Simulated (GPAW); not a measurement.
# Bands by layer and vacuum level of trilayer T-ZrS2, part 3 of 4

How far below the vacuum do the levels of trilayer T-ZrS2 lie, and where along the normal do they sit?

GPAW 26.7.0; DFT, PBEsol, PAW datasets of GPAW, plane waves, scalar-relativistic.

So far, gap on the k-mesh (eV): step 2 (the crystal that the slab is cut from) 0.727.

### 4. Layer-resolved bands, DOS and potential

The main run: bands along the zone's path, each state's share in the top and middle regions, the DOS and the planar potential.

run.py reads:

```python
import json
import numpy as np
from ase import Atoms
from ase.parallel import paropen
from gpaw import GPAW, PW, FermiDirac, Mixer, MixerDif, setup_paths

setup_paths.insert(0, '.')
atoms = Atoms(['S', 'Zr', 'S', 'S', 'Zr', 'S', 'S', 'Zr', 'S'],
              cell=[[3.629999, 0.0, 0.0], [-1.815, 3.143671, 0.0], [0.0, 0.0, 29.61564]],
              scaled_positions=[[0.333333, 0.666667, 0.746384], [-0.0, 0.0, 0.697593], [0.666666, 0.333333, 0.64865], [0.333334, 0.666667, 0.548905], [0.0, 0.0, 0.5], [0.666666, 0.333333, 0.451095], [0.333334, 0.666667, 0.35135], [0.0, -0.0, 0.302407], [0.666667, 0.333333, 0.253616]],
              pbc=(True, True, True))
params = dict(mode=PW(420),
              xc='PBEsol',
              kpts={'size': (12, 12, 1), 'gamma': True},
              occupations=FermiDirac(0.02),
              nbands=-12,
              maxiter=200,
              txt='gs.txt',
              mixer=Mixer(0.05, 8, 80))
atoms.calc = calc = GPAW(**params)
atoms.get_potential_energy()
ef = calc.get_fermi_level()
nk, ns = len(calc.get_ibz_k_points()), calc.get_number_of_spins()
out = dict(free=atoms.get_potential_energy(force_consistent=True), ef=ef, nel=calc.get_number_of_electrons(), cell=atoms.cell[:], frac=atoms.get_scaled_positions(wrap=False),
           eig=[[calc.get_eigenvalues(k, s) for k in range(nk)] for s in range(ns)], forces=atoms.get_forces(apply_constraint=False))
out['v'] = calc.get_electrostatic_potential().mean(axis=(0, 1))
out['site_potential'] = calc.get_atomic_electrostatic_potentials()
dos = calc.dos(shift_fermi_level=False)
e = ef + np.arange(-30, 12, 0.05)
out['e'], out['dos'] = e - ef, dos.raw_dos(e, width=0.12)
kpts = [[0.333333, 0.333333, 0.0], [0.316667, 0.316667, 0.0], [0.3, 0.3, 0.0], [0.283333, 0.283333, 0.0], ..., [0.35, 0.3, 0.0]]  # list cut here
bands = calc.fixed_density(kpts=kpts, symmetry='off', txt='bands.txt', convergence={'bands': -3})
out['band_e'] = [[bands.get_eigenvalues(k, s) for k in range(len(kpts))] for s in range(ns)]
bands.write('bands.gpw', mode='all')
with paropen('out.json', 'w') as f:
    json.dump(out, f, default=lambda a: a.tolist())
```

Started as:

```
gpaw-setup -f PBEsol S > setup.log
gpaw-setup -f PBEsol Zr > setup.log
OMP_NUM_THREADS=1 mpirun -n 4 gpaw python run.py > run.log
```

Numbers of over 12 decimals in the logs are rounded to 6 here.

What it wrote:

```text
__  _  _
 | _ |_)|_||  |
 |__||  | ||/\| - 26.7.0

units:  Angstrom and eV
cores:  4
OpenMP: True

Versions:

Paths:

Git-hashes:

OMP_NUM_THREADS: 1

Environment variables:
  GPAW_CPUPY:          False
  GPAW_DEBUG:          False
  GPAW_MPI_BACKEND:    cgpaw
  GPAW_MPI_OPTIONS:    None
  GPAW_NO_C_EXTENSION: False
  GPAW_NO_GPU_MPI:     False
  GPAW_TRACE:          False
  GPAW_USE_GPUS:       False

Input parameters:
  mode=PW(ecut=420.0),
  kpts=MonkhorstPack(size=(12, 12, 1), gamma=True),
  maxiter=200,
  mixer=Pulay(name='pulay', nmaxold=8, beta=0.05, weight=80, sigma=0.015, g_ss=None),
  nbands=-12,
  occupations=Occupations(name='fermi-dirac', width=0.02, fixmagmom=False),
  xc=XC(name='PBEsol')

Diagonalizing LCAO Hamiltonian
Converting LCAO to pw mode

         S

       Zr
            S

         S

       Zr
            S

         S

       Zr

            S

Atoms  # Å, Bohr magnetons
|   | symbol |         x |        y |         z |    initial magnetic moments |
|---|--------|-----------|----------|-----------|-----------------------------|
| 0 |      S | -0.000002 | 2.095782 | 22.104640 | ( 0.0000,  0.0000,  0.0000) |
| 1 |     Zr |  0.000000 | 0.000000 | 20.659663 | ( 0.0000,  0.0000,  0.0000) |
| 2 |      S |  1.814998 | 1.047889 | 19.210185 | ( 0.0000,  0.0000,  0.0000) |
| 3 |      S |  0.000001 | 2.095782 | 16.256173 | ( 0.0000,  0.0000,  0.0000) |
| 4 |     Zr |  0.000000 | 0.000000 | 14.807820 | ( 0.0000,  0.0000,  0.0000) |
| 5 |      S |  1.814998 | 1.047889 | 13.359467 | ( 0.0000,  0.0000,  0.0000) |
| 6 |      S |  0.000001 | 2.095782 | 10.405455 | ( 0.0000,  0.0000,  0.0000) |
| 7 |     Zr |  0.000000 | 0.000000 |  8.955977 | ( 0.0000,  0.0000,  0.0000) |
| 8 |      S |  1.815001 | 1.047889 |  7.511000 | ( 0.0000,  0.0000,  0.0000) |

Unit cell  # Å
| periodic |         x |        y |         z |   lengths |     angles |
|----------|-----------|----------|-----------|-----------|------------|
|      yes |  3.629999 | 0.000000 |  0.000000 |  3.629999 |  90.000000 |
|      yes | -1.815000 | 3.143671 |  0.000000 |  3.629999 |  90.000000 |
|      yes |  0.000000 | 0.000000 | 29.615640 | 29.615640 | 120.000010 |

Number of symmetries: 2
Symmetry operations  # r_c * U_cc + t_c -> r_c
|   | kind |            matrix            |
|---|------|------------------------------|
| 0 |  E   |  1, 0, 0,  0, 1, 0,  0, 0, 1 |
| 1 |  i   | -1, 0, 0,  0,-1, 0,  0, 0,-1 |

BZ-sampling:
  Number of BZ points: 144
  Number of IBZ points: 74

  Monkhorst-Pack size: [12, 12, 1]
  Monkhorst-Pack shift: [0.041667, 0.041667, 0.0]

K-points  # in reciprocal-cell coordinates
|     |                                coordinates |     weight |
|-----|--------------------------------------------|------------|
|   0 | ( -0.00000000,  -0.00000000,   0.00000000) | 0.00694444 |
|   1 | ( -0.00000000,   0.08333333,   0.00000000) | 0.01388889 |
|   2 | ( -0.00000000,   0.16666667,   0.00000000) | 0.01388889 |
|   3 | ( -0.00000000,   0.25000000,   0.00000000) | 0.01388889 |
|   4 | ( -0.00000000,   0.33333333,   0.00000000) | 0.01388889 |
|   5 | ( -0.00000000,   0.41666667,   0.00000000) | 0.01388889 |
|   6 | ( -0.00000000,   0.50000000,   0.00000000) | 0.00694444 |
|   7 | (  0.08333333,  -0.41666667,   0.00000000) | 0.01388889 |
|   8 | (  0.08333333,  -0.33333333,   0.00000000) | 0.01388889 |
|   9 | (  0.08333333,  -0.25000000,   0.00000000) | 0.01388889 |
| ... |                                            |            |
|  73 | (  0.50000000,   0.50000000,   0.00000000) | 0.00694444 |

Plane wave coefficients: 6702
Cutoff: 420.0 eV

Spin-components: 1 (collinear spins)
Bands:           48
Projectors:      48
Spin-degeneracy: 2
Datatype:        complex128

  Storage: CPU
  Wave functions: 369_805_824 bytes (92_451_456 per core)
  Projectors: 223_424_352 bytes (55_856_088 per core)

Parallelization:
  kpt:    4
  domain: 1
  band:   1

Density:
  Valence electrons: 72.0
  Components: 1
  Grid points: [ 18  18 140]
  Charge: 0.0  # |e|

Potential:
  Grid points: [ 18  18 140]

species:
  S:
    name:    Sulfur
    Z:       16.0
    valence: 6
    core:    10
    charge:  0.0  # [|e|]
    compensation charges:
      type: gauss
      rc: 0.24  # [Å]
      lmax: 2
    cutoffs:
      filter: 1.77  # [Å]
      core: 1.66  # [Å]
    projectors
    | kind |    occ | energy [eV] | rcut [Å] |
    |------|--------|-------------|----------|
    |   3s |  2.000 |     -17.192 |    0.974 |
    |   3p |  4.000 |      -6.978 |    0.979 |
    |    s |        |      10.020 |    0.974 |
    |    p |        |      20.234 |    0.979 |
    |    d |        |       0.000 |    0.900 |

    Using partial waves for S as LCAO basis

  Zr:
    name:    Zirconium
    Z:       40.0
    valence: 12
    core:    28
    charge:  0.0  # [|e|]
    compensation charges:
      type: gauss
      rc: 0.40  # [Å]
      lmax: 2
    cutoffs:
      filter: 2.39  # [Å]
      core: 1.59  # [Å]
    projectors
    | kind |    occ | energy [eV] | rcut [Å] |
    |------|--------|-------------|----------|
    |   4s |  2.000 |     -54.429 |    1.323 |
    |   5s |  2.000 |      -4.463 |    1.323 |
    |   4p |  6.000 |     -32.434 |    1.334 |
    |   5p |  0.000 |      -1.454 |    1.334 |
    |   4d |  2.000 |      -3.613 |    1.244 |
    |    d |        |      23.598 |    1.244 |

    Using partial waves for Zr as LCAO basis

Reference energy: -358554.748620  # eV

eigensolver:
  PPCG
  Converge bands: occupied
  niter=2

density mixing:
  Pulay-Mixer
  Linear mixing parameters: 0.05
  Old densities: 8
  Fourier metric: weight=80, sigma=0.015

occupation numbers:
  Fermi-Dirac:
    width: 0.0200  # eV

poisson solver:
  ecut: 3360.0  # eV

xc functional:
  name: PBEsol with 2 nearest neighbor stencil

Initialization done in: 5.032 s

convergence criteria:
- Maximum [total energy] change in last 3 cyles: 0.0005 eV / valence electron
- Maximum integral of absolute [dens]ity change: 0.0001 electrons / valence electron
- Maximum integral of absolute [eigenst]ate change: 4e-08 eV^2 / valence electron
maximum number of iterations: 200

SCF iterations
|iter     |     time |      energy | eigst |  dens |
|---------|----------|-------------|-------|-------|
|iter:   1|       0s |  -65.904015 | +0.52 |       |
|iter:   2|       8s |  -65.646751 | -0.78 | -1.04 |
|iter:   3|      15s |  -64.688451 | -1.32 | -1.11 |
|iter:   4|      23s |  -64.107592 | -0.86 | -1.25 |
|iter:   5|      31s |  -64.123658 | -1.32 | -1.51 |
|iter:   6|      39s |  -64.180757 | -1.10 | -1.56 |
|iter:   7|      46s |  -64.028400 | -1.85 | -1.75 |
|iter:   8|      54s |  -64.041992 | -2.50 | -2.32 |
|iter:   9|      61s |  -64.029301c| -3.13 | -2.29 |
|iter:  10|      69s |  -64.029123c| -4.05 | -2.73 |
|iter:  11|      76s |  -64.028470c| -3.71 | -2.78 |
|iter:  12|      84s |  -64.028146c| -4.09 | -2.89 |
|iter:  13|      91s |  -64.028124c| -4.85 | -3.30 |
|iter:  14|      99s |  -64.028128c| -5.48 | -3.44 |
|iter:  15|     106s |  -64.028122c| -6.42 | -3.49 |
|iter:  16|     114s |  -64.028117c| -6.79 | -3.59 |
|iter:  17|     121s |  -64.028110c| -6.46 | -3.65 |
|iter:  18|     129s |  -64.028104c| -5.93 | -3.84 |
|iter:  19|     136s |  -64.028105c| -6.95 | -4.00 |
|iter:  20|     144s |  -64.028104c| -7.19 | -4.09c|
|iter:  21|     151s |  -64.028104c| -7.95c| -4.26c|

Converged in 21 steps
SCF loop duration: 159.027 s (7.573 s/step)
Energy contributions relative to reference atoms: (reference = -358554.748620)

Energy contributions:
  Kinetic:          56.184315
  Coulomb:         -65.544188
  Zero:              0.809675
  External:          0.000000
  Xc:              -55.477907
  Entropy:          -0.000000
  Spinorbit:         0.000000
  ----------------------------
  Free energy:     -64.028104
  Extrapolated:    -64.028104

dipole moment: (-19.895858, -34.460642, 0.000026)  # |e|*Ang

Fermi level: 0.983
Eigenvalues  # (at kpt = [-0.000, -0.000, 0.000])
| band index |      eig [eV] | occ [0-2] |
|------------|---------------|-----------|
|          0 |       -48.261 |     2.000 |
|        ... |               |           |
|         28 |        -0.411 |     2.000 |
|         29 |         0.267 |     2.000 |
|         30 |         0.360 |     2.000 |
|         31 |         0.360 |     2.000 |
|         32 |         0.421 |     2.000 |
|         33 |         0.421 |     2.000 |
|         34 |         0.468 |     2.000 |
|         35 |         0.468 |     2.000 |
|         36 |         2.041 |     0.000 |
|         37 |         2.041 |     0.000 |
|         38 |         2.054 |     0.000 |
|         39 |         2.054 |     0.000 |
|         40 |         2.069 |     0.000 |
|         41 |         2.069 |     0.000 |
|         42 |         2.882 |     0.000 |
|         43 |         3.054 |     0.000 |
|        ... |               |           |
|         47 |         5.724 |     0.000 |

Gap: 0.921 eV
Transition (v -> c):
  (s=0, k=0, n=35, [-0.00, -0.00, 0.00]) -> (s=0, k=67, n=36, [0.50, -0.00, 0.00])
Direct/indirect transitions are different
Direct gap: 1.572 eV
Transition at: (s=0, k=0, n=35, [-0.00, -0.00, 0.00])

Forces  # eV/Ang
|        x |        y |        z |
|----------|----------|----------|
|  0.00000 |  0.00001 |  0.01788 |  # S    0
| -0.00001 | -0.00000 | -0.01206 |  # Zr   1
|  0.00000 | -0.00001 | -0.00157 |  # S    2
| -0.00001 |  0.00001 |  0.01047 |  # S    3
|  0.00000 |  0.00000 |  0.00000 |  # Zr   4
|  0.00001 | -0.00001 | -0.01047 |  # S    5
| -0.00000 |  0.00001 |  0.00157 |  # S    6
|  0.00001 |  0.00000 |  0.01206 |  # Zr   7
| -0.00000 | -0.00001 | -0.01788 |  # S    8

Force computation time: 0.905  # s

timing:  # [seconds]
  Total:  270.577  # ━━━━━━━━━━━━━━━━━━━━━━━━━━━━━━━━━━━━━━━━━━━━━━━━━━━━━━━━
  Init:     4.653  # ━
  SCF:    159.027  # ━━━━━━━━━━━━━━━━━━━━━━━━━━━━━━━━━
  Forces:   0.905  #

Max RSS: 516.570  # MiB
```

Elapsed: 4.5 min, on 4 MPI ranks of Intel Xeon Platinum 8488C (Sapphire Rapids), shared host; 18 min of CPU time.

Numbers from this step:

* free energy: -64.0281 eV
* Fermi energy: 0.9833 eV
* gap on the k-mesh: 0.9208 eV
* ionisation potential, upper face: 6.348 eV
* upper vacuum level less the lowest empty level (Kohn–Sham affinity): 5.428 eV
* ionisation potential, lower face: 6.348 eV

A(k,E), total over k along the path and E. Zero: valence-band maximum.

Values in eV⁻¹, 12 rows by 16 columns, each cell a mean:
```
3.8 4.2 4.4 4.2 3.9 3.4 3.2 3.4 4.0 2.6 1.0 0.6 0.5 0.6 1.8 3.5
0.7 0.9 1.5 2.2 3.0 4.7 5.5 5.1 3.4 2.8 2.0 1.3 1.1 2.2 2.0 0.7
0.3 0.3 0.4 0.5 0.6 0.9 1.5 1.2 0.8 1.0 1.5 2.1 2.3 1.1 0.4 0.3
0.3 0.4 0.7 1.7 2.4 4.3 6.3 5.5 3.2 2.2 1.3 0.9 0.8 0.6 0.4 0.3
1.3 2.3 3.0 2.8 4.5 4.8 2.2 3.4 4.8 4.3 4.9 4.7 4.5 3.5 2.1 1.3
7.3 5.5 5.0 5.0 3.4 1.3 1.5 1.3 2.4 2.6 2.4 3.3 3.2 4.8 6.2 7.3
3.3 5.3 5.2 4.8 4.6 4.9 5.3 5.1 4.6 5.7 5.8 5.9 6.5 5.8 5.2 3.4
7.1 5.3 5.5 5.1 4.1 3.1 2.3 2.6 3.7 4.3 4.2 2.7 2.1 2.6 3.9 6.9
1.1 1.4 1.1 0.9 1.2 1.7 1.9 1.8 1.5 1.1 1.7 2.8 2.7 2.8 2.5 1.2
0.3 0.3 0.2 0.2 0.2 0.3 0.3 0.3 0.2 0.2 0.3 0.5 0.7 0.6 0.3 0.3
0.1 0.1 0.1 0.1 0.1 0.1 0.1 0.1 0.1 0.1 0.1 0.1 0.2 0.2 0.1 0.1
0.1 0.1 0.1 0.1 0.1 0.1 0.1 0.1 0.1 0.1 0.1 0.1 0.1 0.1 0.1 0.1
```
Columns: k along the path (Å⁻¹) from 0 to 2.73; rows upwards: E (eV) from -7.18 to 2.77.

A(k,E), top over k along the path and E. Zero: valence-band maximum.

Ten even steps from '0' (0.01 eV⁻¹) to '9' (1.95 eV⁻¹), each cell a mean:
```
545554322344344455311000001134
445566788643335631100000001444
011112334689998643211000024210
000000001113432223444333331000
000000000001110000111222200000
000000000112321100000000000000
000000122347775322110000000000
000013334674236665432222110000
112332134532223433466665543211
554322444211111231122333465455
997777542111111133223333347899
235775444444444446777788887632
344345765677777655665455543343
975567766532223466543322234469
344443223333333333343111112443
001100001112221110012333333210
000000000000000000000122210000
000000000000000000000000000000
000000000000000000000000000000
000000000000000000000000000000
000000000000000000000000000000
000000000000000000000000000000
```
Columns: k along the path (Å⁻¹) from 0 to 2.73; rows upwards: E (eV) from -7.18 to 2.77.

A(k,E), middle over k along the path and E. Zero: valence-band maximum.

Ten even steps from '_' (0.02 eV⁻¹) to '@' (2.70 eV⁻¹), each cell a mean:
```
==========----::::::------------++++--....__________....--==
--======++++**####**==--::--==++--..________________..--==--
____......::::--==++##%%%%%%##++==--....__________::--::..__
__________________....::----::..::----------::::----..______
______________________......__________....::::::..__________
__________________....::--::......__________________________
____________..::::--++@@@@@@**--::::....____________________
________..--------++**--::--****++====----::::::::..________
....::----::::--++**==......--++--==++**++++++++++----::....
++++==--::--++====::..........::--....::--------==++++==++++
%%##****####++==::..............--==--------------==**####%%
::--++####++++==================++####****####%%######**--::
--====----==++******##########**++++++============------==--
@@##++==++**++--------::::::--------==++------::----====**@@
++++****++==------::..........::------==--::........::==++++
..........______....::::..::::..........::==--::----==::....
__________________________________________..::::::....______
____________________________________________________________
____________________________________________________________
____________________________________________________________
____________________________________________________________
____________________________________________________________
```
Columns: k along the path (Å⁻¹) from 0 to 2.73; rows upwards: E (eV) from -7.18 to 2.77.

(Continued in part 4 of 4.)

[Logs are printed without paths, hosts, clocks, repeated set-up lines and the standing remarks that a program may print on its own settings, such as how far it seeks lower states.]

[Hosts, paths, dates, database ids (printed as entryN), source tags and the programs' standing remarks are cut or masked in the printed files.]

[Maps of the electrostatic potential energy from the unnamed code leave out the sawtooth potential of an applied field or a dipole correction, so their vacuum need not be flat; work functions include it.]
